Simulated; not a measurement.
Consider ZnH2S2 (model structure).

The cell holds 5 atoms: 1 Zn, 2 S and 2 H. Its edges and angles: a = 3.850 Å, b = 3.850 Å, c = 18.780 Å, α = 90.0°, β = 90.0°, γ = 89.3°. All O replaced by S in a single layer of ZnH2O2. Vacuum lies along c.

```xyz
5
Lattice="3.7419 -0.9051 0.0000 0.9534 3.7298 0.0000 0.0000 0.0000 18.7800" Properties=species:S:1:pos:R:3
Zn   -0.4481    0.7449    9.3900
S     1.4562    0.4449    8.0231
S     3.6200    1.7467   10.7569
H     1.1644   -0.7740    7.5004
H     4.8335    1.4334   11.2796
```

Level of theory: DFT, PBE, plane-wave PAW, default files, scalar-relativistic, independent-particle optical response without local fields. Settings: response mesh 10×10×1, line width 0.1 eV, cutoff 420 eV, fixed occupations, geometry relaxed. Values taken over the cell's volume include its vacuum. Excitons and phonon-assisted transitions are missing, and so are local fields; PBE gaps are as a rule too small, which pulls the onset down and the polarisability up.

What does the calculation give for the absorbance of the free sheet against photon energy?

Light drives vertical transitions, so the absorption sets in only above the least direct gap, 3.75 eV, apart from the broadening. Distinct peaks of the absorbance of the free sheet (E ∥ x) stand at 4.85, 6.25, 6.60 and 7.85 eV; the one at 7.85 eV is strongest. It passes 3 % of its top at 3.8 eV.

The absorbance of the free sheet has structure finer than the step of the table below, so its rows give means over 0.25 eV, whole bins alone (the curve runs from 0 to 10 eV). Peaks (eV: height): E ∥ x 4.850: 10.7, 6.250: 11.7, 6.600: 11.5, 7.850: 14.6; E ∥ y 4.850: 11.2, 6.600: 13.7, 7.850: 13.1, 8.500: 12.5.

Table of absorbance of the free sheet by photon energy; means over each step:

| photon energy (eV) | E ∥ x (%) | E ∥ y (%) |
| --- | --- | --- |
| 3.25 | 0 | 0 |
| 3.50 | 0.00513 | 0.00187 |
| 3.75 | 0.400 | 0.152 |
| 4.00 | 0.879 | 0.700 |
| 4.25 | 1.82 | 2.11 |
| 4.50 | 3.23 | 3.09 |
| 4.75 | 7.86 | 7.96 |
| 5.00 | 9.22 | 9.05 |
| 5.25 | 8.18 | 7.67 |
| 5.50 | 7.37 | 6.75 |
| 5.75 | 8.06 | 7.65 |
| 6.00 | 9.09 | 9.99 |
| 6.25 | 11.0 | 10.8 |
| 6.50 | 10.4 | 11.7 |
| 6.75 | 10.8 | 12.1 |
| 7.00 | 10.1 | 9.40 |
| 7.25 | 10.0 | 9.03 |
| 7.50 | 9.07 | 9.02 |
| 7.75 | 13.0 | 11.7 |
| 8.00 | 13.3 | 12.2 |
| 8.25 | 11.6 | 11.1 |
| 8.50 | 11.1 | 12.0 |
| 8.75 | 9.69 | 10.2 |
| 9.00 | 8.62 | 8.88 |
| 9.25 | 8.80 | 9.37 |
| 9.50 | 9.88 | 9.93 |
| 9.75 | 9.34 | 9.92 |

The run (SCF and optical response, PBE, ZnH2S2, 5 atoms, k-mesh 7×7×1, cutoff 420 eV, dense mesh 10×10×1) took 23 s on 4 threads of Intel Xeon 6975P-C (Granite Rapids), shared host.

[Logs are printed without paths, hosts, clocks, repeated set-up lines and the standing remarks that a program may print on its own settings, such as how far it seeks lower states.]

[Hosts, paths, dates, database ids (printed as entryN), source tags and the programs' standing remarks are cut or masked in the printed files.]
